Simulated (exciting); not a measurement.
Consider LaGaO3, space group R3c.

```xyz
10
Lattice="2.7977 1.6152 4.4882 -2.7977 1.6152 4.4882 0.0000 -3.2305 4.4882" Properties=species:S:1:pos:R:3 pbc="T T T"
La    0.0000    0.0000    3.3422
La    0.0000    0.0000   10.0744
Ga    0.0000    0.0000   13.4159
Ga    0.0000    0.0000    6.6837
O    -1.5860    0.4651    5.5361
O     1.1958    1.1410    5.5361
O     0.3902   -1.6061    5.5361
O    -1.2117   -1.1502    7.7801
O    -0.3902    1.6244    7.7801
O     1.6019   -0.4742    7.7801
```

Absorber: atom 5, with 2 Ga at 2.00 Å (bent, 158°, site symmetry 1). Method: exciting, all-electron LAPW+lo, LDA, exchange and screened direct term (singlet BSE), 2×2×2 shifted k points, 65 conduction bands, |G+q| up to 3 bohr⁻¹, full RPA screening with nempty = 98, Lorentzian half width 0.45 eV.

Q: Predict the O K near-edge structure at this level.

Bound core exciton? Undecided on this mesh: the first bright state (over 5 % of the brightest) lies at -0.20 eV from the Kohn–Sham onset and at -0.85 eV from the lowest bare transition of its own mesh. Maxima (height): 1.7 eV (1.00), 6.7 eV (0.48), 7.9 eV (0.48) and 10.0 eV (0.30).

Energy from the Kohn–Sham onset, core level to the lowest empty state found on the meshes used; Im ε in relative units:

```tsv
E (eV)	Im ε
-4.0	0.02
-3.5	0.03
-3.0	0.03
-2.5	0.04
-2.0	0.05
-1.5	0.08
-1.0	0.12
-0.5	0.24
0.0	0.50
0.5	0.77
1.0	0.87
1.5	0.96
2.0	0.96
2.5	0.87
3.0	0.78
3.5	0.61
4.0	0.47
4.5	0.32
5.0	0.25
5.5	0.24
6.0	0.36
6.5	0.46
7.0	0.46
7.5	0.48
8.0	0.48
8.5	0.43
9.0	0.30
9.5	0.28
10.0	0.30
10.5	0.29
11.0	0.27
11.5	0.27
12.0	0.26
12.5	0.20
13.0	0.15
13.5	0.12
14.0	0.10
14.5	0.09
15.0	0.08
15.5	0.09
16.0	0.11
16.5	0.11
17.0	0.12
17.5	0.12
18.0	0.12
18.5	0.11
19.0	0.10
19.5	0.09
20.0	0.12
20.5	0.12
21.0	0.13
21.5	0.12
22.0	0.12
```

With 8 k points the binding energies are rough, and fine structure above the first lines is partly noise of the mesh. Exchange and the short-range direct term aren't converged in the kernel cutoff. The zero comes from the unshifted 3×3×3 ground-state mesh; it is exact only where the band minimum lies on that mesh. The Kohn–Sham onset, 503 eV, is no photon energy: the scale needs a rigid shift. Bands and screening come from semilocal DFT, whose small gap overscreens. Vibrations and energy-dependent lifetimes are left out. The structure is a Materials Project entry, computed there, and may be a hypothetical form.

Wall times of the underlying runs (exciting, LDA, LAPW, LaGaO3, 10 atoms), all on 2 MPI ranks of Arm Neoverse V2, shared host:

| run | k-mesh | empty bands | wall time |
| --- | --- | --- | --- |
| SCF | 3×3×3 | – | 3.7 min |
| core-level BSE | 2×2×2 | 65 | 9.7 min |

Each time is that of one step. Some steps read the files of earlier runs, which need not all be listed here.

[Banner, clock and machine lines of the logs are left out without a mark of their own.]

[Logs are printed without paths, hosts, clocks, repeated set-up lines and the standing remarks that a program may print on its own settings, such as how far it seeks lower states.]

[Hosts, paths, dates, database ids (printed as entryN), source tags and the programs' standing remarks are cut or masked in the printed files.]
